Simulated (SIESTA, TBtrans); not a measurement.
# point contact of two Rh(111) tips, apexes (Rh and Rh) 3.06 Å apart as built, 3 x 3 cell (relaxed at zero bias, lead layers held): electron transport, part 3 of 3

The experiment to be met: low-temperature conductance histograms of Rh, Pd, Ir and Pt show a single peak, centred between 1.5 and 2.5 G0, taken as a one-atom contact (Quantum properties of atomic-sized conductors (review, 2002), arXiv cond-mat/0208239). Which level of theory is enough for the transmission of point contact of two Rh(111) tips, apexes (Rh and Rh) 3.06 Å apart as built, 3 x 3 cell (relaxed at zero bias, lead layers held)? The current runs along the third cell vector; the first and last atoms are layers of the leads.

SIESTA 5.4.2 and TBtrans 5.4.2; PBE, numerical atomic orbitals (SZP), PseudoDojo norm-conserving files converted to PSML; other levels are named step by step (the session's first sound run).

So far, conductance (G₀): step 5 (T(E) at 0 V, case PBE, SZP, periodic) 1.13; step 7 (case basis SZ) 0.968. Also open channels of the lead: step 5 15.4.

## 8. Self-consistent junction, 0 V, case functional LDA

This step: LDA, numerical atomic orbitals (SZP), PseudoDojo norm-conserving files converted to PSML; periodic run of the junction (SIESTA 5.4.2).

Changed here: functional LDA. The functional moves the levels of the channel against the Fermi level. The electrode was run again at this level first.

Input file DEV.fdf:

```
SystemLabel DEV
NumberOfAtoms 71
NumberOfSpecies 1
%block ChemicalSpeciesLabel
  1 45 Rh
%endblock ChemicalSpeciesLabel
LatticeConstant 1.0 Ang
%block LatticeVectors
  8.124657 0.000000 0.000000
  4.062328 7.036159 0.000000
  0.000000 0.000000 24.951390
%endblock LatticeVectors
AtomicCoordinatesFormat Ang
%block AtomicCoordinatesAndAtomicSpecies
  0.000000 0.000000 1.105626 1
  1.354109 2.345386 1.105626 1
  2.708219 4.690773 1.105626 1
  2.708219 0.000000 1.105626 1
  4.062328 2.345386 1.105626 1
  5.416438 4.690773 1.105626 1
  5.416438 0.000000 1.105626 1
  6.770547 2.345386 1.105626 1
  8.124657 4.690773 1.105626 1
  1.354109 0.781795 3.316877 1
  2.708219 3.127182 3.316877 1
  4.062328 5.472568 3.316877 1
  4.062328 0.781795 3.316877 1
  5.416438 3.127182 3.316877 1
  6.770547 5.472568 3.316877 1
  6.770547 0.781795 3.316877 1
  8.124657 3.127182 3.316877 1
  9.478766 5.472568 3.316877 1
  2.708219 1.563591 5.528129 1
  4.062328 3.908977 5.528129 1
  5.416438 6.254364 5.528129 1
  5.416438 1.563591 5.528129 1
  6.770547 3.908977 5.528129 1
  8.124657 6.254364 5.528129 1
  8.124657 1.563591 5.528129 1
  9.478766 3.908977 5.528129 1
  10.832876 6.254364 5.528129 1
  5.415752 4.627619 7.650088 1
  4.114887 2.375731 7.649983 1
  6.715522 2.376376 7.650084 1
  5.415837 3.126835 9.721282 1
  5.416033 3.126950 13.031757 1
  5.416228 4.633216 15.103901 1
  4.113135 2.374719 15.103023 1
  6.720597 2.373983 15.103900 1
  2.708219 1.563591 17.212010 1
  4.062328 3.908977 17.212010 1
  5.416438 6.254364 17.212010 1
  5.416438 1.563591 17.212010 1
  6.770547 3.908977 17.212010 1
  8.124657 6.254364 17.212010 1
  8.124657 1.563591 17.212010 1
  9.478766 3.908977 17.212010 1
  10.832876 6.254364 17.212010 1
  0.000000 0.000000 19.423261 1
  1.354109 2.345386 19.423261 1
  2.708219 4.690773 19.423261 1
  2.708219 0.000000 19.423261 1
  4.062328 2.345386 19.423261 1
  5.416438 4.690773 19.423261 1
  5.416438 0.000000 19.423261 1
  6.770547 2.345386 19.423261 1
  8.124657 4.690773 19.423261 1
  1.354109 0.781795 21.634513 1
  2.708219 3.127182 21.634513 1
  4.062328 5.472568 21.634513 1
  4.062328 0.781795 21.634513 1
  5.416438 3.127182 21.634513 1
  6.770547 5.472568 21.634513 1
  6.770547 0.781795 21.634513 1
  8.124657 3.127182 21.634513 1
  9.478766 5.472568 21.634513 1
  2.708219 1.563591 23.845764 1
  4.062328 3.908977 23.845764 1
  5.416438 6.254364 23.845764 1
  5.416438 1.563591 23.845764 1
  6.770547 3.908977 23.845764 1
  8.124657 6.254364 23.845764 1
  8.124657 1.563591 23.845764 1
  9.478766 3.908977 23.845764 1
  10.832876 6.254364 23.845764 1
%endblock AtomicCoordinatesAndAtomicSpecies
XC.Functional LDA
XC.Authors PW92
PAO.BasisSize SZP
PAO.EnergyShift 0.01 Ry
PAO.SplitNorm 0.15
Mesh.Cutoff 250 Ry
ElectronicTemperature 300 K
Spin non-polarized
MaxSCFIterations 200
SCF.MustConverge true
SCF.DM.Tolerance 0.0001
SCF.H.Tolerance 0.001 eV
SCF.Mixer.Method Pulay
SCF.Mixer.Weight 0.05
SCF.Mixer.History 10
WriteMullikenPop 1
%block kgrid.MonkhorstPack
  3 0 0 0.0
  0 3 0 0.0
  0 0 1 0.0
%endblock kgrid.MonkhorstPack
%block TS.Elecs
  Left
  Right
%endblock TS.Elecs
%block TS.Elec.Left
  HS ELEC.TSHS
  chemical-potential Left
  semi-inf-direction -A3
  electrode-position 1
  bulk false
  Eta 0.0001 eV
  Out-of-core true
  tbt.Out-of-core false
%endblock TS.Elec.Left
%block TS.Elec.Right
  HS ELEC.TSHS
  chemical-potential Right
  semi-inf-direction +A3
  electrode-position end -1
  bulk false
  Eta 0.0001 eV
  Out-of-core true
  tbt.Out-of-core false
%endblock TS.Elec.Right
%block TS.ChemPots
  Left
  Right
%endblock TS.ChemPots
%block TS.ChemPot.Left
  mu V/2
  contour.eq
    begin
      C-Left
      T-Left
    end
%endblock TS.ChemPot.Left
%block TS.Contour.C-Left
  part circle
  from -100.0 eV + V/2 to -10 kT + V/2
  points 40
  method g-legendre
%endblock TS.Contour.C-Left
%block TS.Contour.T-Left
  part tail
  from prev to inf
  points 10
  method g-fermi
%endblock TS.Contour.T-Left
%block TS.ChemPot.Right
  mu -V/2
  contour.eq
    begin
      C-Right
      T-Right
    end
%endblock TS.ChemPot.Right
%block TS.Contour.C-Right
  part circle
  from -100.0 eV - V/2 to -10 kT - V/2
  points 40
  method g-legendre
%endblock TS.Contour.C-Right
%block TS.Contour.T-Right
  part tail
  from prev to inf
  points 10
  method g-fermi
%endblock TS.Contour.T-Right
TS.Elecs.Neglect.Principal true
TS.Contours.Eq.Pole 2.5 eV
%block TS.Contours.nEq
  neq
%endblock TS.Contours.nEq
%block TS.Contour.nEq.neq
  part line
  from -|V|/2 - 5 kT to |V|/2 + 5 kT
  delta 0.02 eV
  method mid-rule
%endblock TS.Contour.nEq.neq
SaveElectrostaticPotential true
DM.UseSaveDM true
SolutionMethod diagon
TS.HS.Save true
```

On the command line:

```
$ OMP_NUM_THREADS=1 mpirun -n 8 siesta DEV.fdf > lda.scf0.out
```

Output:

```text
[...]
initatomlists: Number of atoms, orbitals, and projectors:     71   923  1278
siesta: k-grid: Number of k-points = 5
Attempting to read DM from file... Failed...
InitMesh: MESH = 72 x 72 x 240 = 1244160
[...]
iscf     Eharris(eV)        E_KS(eV)     FreeEng(eV)     dDmax    Ef(eV) dHmax(eV)
[...]
scf:   27  -226550.982870  -226550.982904  -226551.246753  0.000101 -3.898189  0.004688
   scf:   28  -226550.982889  -226550.982897  -226551.246760  0.000099 -3.898203  0.003375
   scf:   29  -226550.982855  -226550.982877  -226551.246765  0.000148 -3.898216  0.001387
   scf:   30  -226550.982876  -226550.982876  -226551.246765  0.000026 -3.898215  0.000764
[...]
SCF Convergence by DM+H criterion
max |DM_out - DM_in|         :     0.0000260428
max |H_out - H_in|      (eV) :     0.0007635955
SCF cycle converged after 30 iterations
siesta:         Total = -226550.982876
siesta:         Fermi =      -3.898215
dhscf: Vacuum level (max, mean) =    1.121195    0.876715 eV
Job completed
```

Wall time 1.8 min (8 MPI ranks of Arm Neoverse V2, shared host); peak memory 1.9 GiB.

The largest force on an atom between the electrode layers is 1.0 eV/Å; atoms there that the relaxation held count too.

## 9. T(E) at 0 V, case functional LDA

This step: LDA, numerical atomic orbitals (SZP), PseudoDojo norm-conserving files converted to PSML; Hamiltonian of the periodic cell between leads' self-energies (TBtrans 5.4.2).

Input file TBT.fdf:

```
TS.Voltage 0 eV
TBT.HS DEV.TSHS
%block TBT.k
  4 0 0 0.0
  0 4 0 0.0
  0 0 1 0.0
%endblock TBT.k
%block TBT.Contour.line
  from -0.62 eV to 0.62 eV
  delta 0.04 eV
  method mid-rule
%endblock TBT.Contour.line
TBT.T.Bulk true
TBT.DOS.Gf true
TBT.T.Eig 5
TBT.Elecs.Eta 0.0001 eV
%include DEV.fdf
```

On the command line:

```
$ OMP_NUM_THREADS=1 mpirun -n 8 tbtrans TBT.fdf > lda.tbt0.out
```

Output:

```text
[set-up: chosen lines alone; mixer, timer, moment and ruler lines and repeats of a warning are left out throughout]
                           *  WELCOME TO TBtrans  *
reinit: Reading from file TBT.fdf
reinit: System Label: DEV
tbt: Number of transport k-points = 10
tbt: Electronic temperature (reference)             =  300.0000 K
tbt: No applied bias
tbt:           >> Electrodes <<
tbt: >> Left
tbt:   Chemical shift                               =    0.000000 eV
tbt:   Electronic temperature                       =  300.000000 K
[...]
tbt:   Electronic temperature                       =  300.000000 K
tbt:   Electrode self-energy imaginary Eta          =  0.1000E-03 eV
ts:              >> TBtrans contour <<
 Left principal cell is perfect!
 Right principal cell is perfect!
Region (17): [A]-device
  [ 28 -- 44 ]
  [ 1 -- 27 ]
  [ 28 -- 32 ]
  [ 45 -- 71 ]
  [ 32 -- 44 ]
Region (2): [TRI] device region
tbt: [memory] sum of electrode and sparse: 33.462 MB
tbt: Estimated file size of DEV.TBT.nc: 1.111 MB
[...]
Currents (ensure entire Fermi function window):
Left -> Right, V [V] / I [A]:  0.00000     V /  0.00000     A
Left -> Right, V [V] / P [W]:  0.00000     V /  0.00000     W
```

Wall time 2.5 min (8 MPI ranks); peak memory 0.84 GiB.

One spin. Table of transmission by energy, zero at the Fermi level:

energy (eV), transmission and a bar from the least value:
```
   -0.600       1.01 ##
   -0.560       0.94 #
   -0.520       0.90 
   -0.480       0.91 
   -0.440       0.95 #
   -0.400       0.99 ##
   -0.360       1.01 ##
   -0.320       1.25 ######
   -0.280       1.24 ######
   -0.240       1.13 ####
   -0.200       1.11 ####
   -0.160       1.03 ##
   -0.120       1.09 ###
   -0.080       1.09 ###
   -0.040       1.14 ####
    0.000       1.08 ###
    0.040       1.17 #####
    0.080       1.29 #######
    0.120       1.61 ############
    0.160       1.71 ##############
    0.200       1.77 ###############
    0.240       1.97 ###################
    0.280       2.47 ############################
    0.320       2.60 ##############################
    0.360       2.51 ############################
    0.400       2.40 ##########################
    0.440       2.18 #######################
    0.480       1.52 ###########
    0.520       1.26 ######
    0.560       1.14 ####
    0.600       1.07 ###
```

The conductance is 1.14 G0, 0.53 % over that of the case PBE, SZP, periodic. The largest eigenchannels at the Fermi level pass 0.81, 0.16 and 0.11 (means over the transverse mesh).

## 10. Levels compared

This step: transmission of one junction over levels of basis, functional and code, with cost (SIESTA post-processed).

The levels are set side by side. They share one geometry, unless a row names other leads, so they differ by the settings that each row names.

Times from shared hosts. Ladder, by row:

```tsv
level	program	T at E_F, sum over listed spins	conductance (G0)	r.m.s. of T(E) from the first row	core-minutes, all zero-bias steps
PBE, SZP, periodic	TBtrans	1.07	1.135	0	41.02
basis SZ	TBtrans	0.9605	0.9682	0.4852	20.72
functional LDA	TBtrans	1.078	1.141	0.05736	37.95
```

1e-10 stands for smaller values and for energies where a level's lead has no channel. The transmission by energy, zero at the Fermi level:

```tsv
energy (eV)	PBE, SZP, periodic	basis SZ	functional LDA
-0.600	0.982	0.939	1.01
-0.560	0.929	0.919	0.939
-0.520	0.907	0.944	0.898
-0.480	0.951	1.03	0.911
-0.440	1.00	1.21	0.952
-0.400	1.01	1.17	0.988
-0.360	1.04	1.11	1.01
-0.320	1.26	1.07	1.25
-0.280	1.12	0.923	1.24
-0.240	1.03	0.907	1.13
-0.200	1.06	0.902	1.11
-0.160	0.989	0.932	1.03
-0.120	1.06	0.962	1.09
-0.080	1.10	0.955	1.09
-0.040	1.13	0.928	1.14
0.000	1.07	0.960	1.08
0.040	1.17	0.991	1.17
0.080	1.30	1.06	1.29
0.120	1.57	1.05	1.61
0.160	1.66	0.923	1.71
0.200	1.70	1.13	1.77
0.240	1.87	1.58	1.97
0.280	2.35	1.79	2.47
0.320	2.61	1.93	2.60
0.360	2.53	1.61	2.51
0.400	2.43	1.22	2.40
0.440	2.28	0.971	2.18
0.480	1.65	0.880	1.52
0.520	1.31	0.882	1.26
0.560	1.17	0.894	1.14
0.600	1.08	0.865	1.07
```

## 11. Outcome

| Quantity | Value |
| --- | --- |
| conductance, PBE, SZP, periodic | 1.13 G₀ |
| conductance, basis SZ | 0.968 G₀ |
| conductance, functional LDA | 1.14 G₀ |
| largest force component left on a free atom in the relaxation shown, at its settings | 0.0479 eV/Å |

The conductance is 1.13 G0 by PBE, SZP, periodic and spans 0.968 (basis SZ) to 1.14 G0 (functional LDA) over the 3 levels of the ladder counted here; side tests aren't counted. So the choice matters moderately. Against the experiment, the case PBE, SZP, periodic gives 1.13 G0, which is lower; 0 of the 3 cases fall between 1.5 and 2.5 G0. A histogram averages over many geometries, of which this is one. Among rungs that give a conductance the cost spans 21 to 41 core-minutes on shared hosts, where costs within about 30 % count as alike and the number of cycles enters too; among the ladder's rungs the cheapest within 10 % of the conductance by PBE, SZP, periodic is functional LDA or PBE, SZP, periodic, a match at the Fermi level that need not hold over the whole curve. The lower face lies in the electrode layer itself, so the junction's own Hamiltonian is kept there and the leads enter by their self-energies alone. In the case PBE, SZP, periodic T(E) doesn't run one way near the Fermi level; it lies from 1.1 to 1.3 within 0.08 eV. The transverse mesh and the energy step were not refined, so the conductance is not shown to be converged. After the relaxation the apexes stand 3.31 Å apart. Of the session's 11 records, 2 are not shown: repeated electrode runs and relaxations, cycles of the same form as earlier ones, some side tests of settings, or summaries that rest on unsound runs.

[Logs are printed without paths, hosts, clocks, repeated set-up lines and the standing remarks that a program may print on its own settings, such as how far it seeks lower states.]

[Hosts, paths, dates, database ids (printed as entryN), source tags and the programs' standing remarks are cut or masked in the printed files.]

[The hand estimate by Mott's formula is printed only where it lies within 25 % of the full integral.]
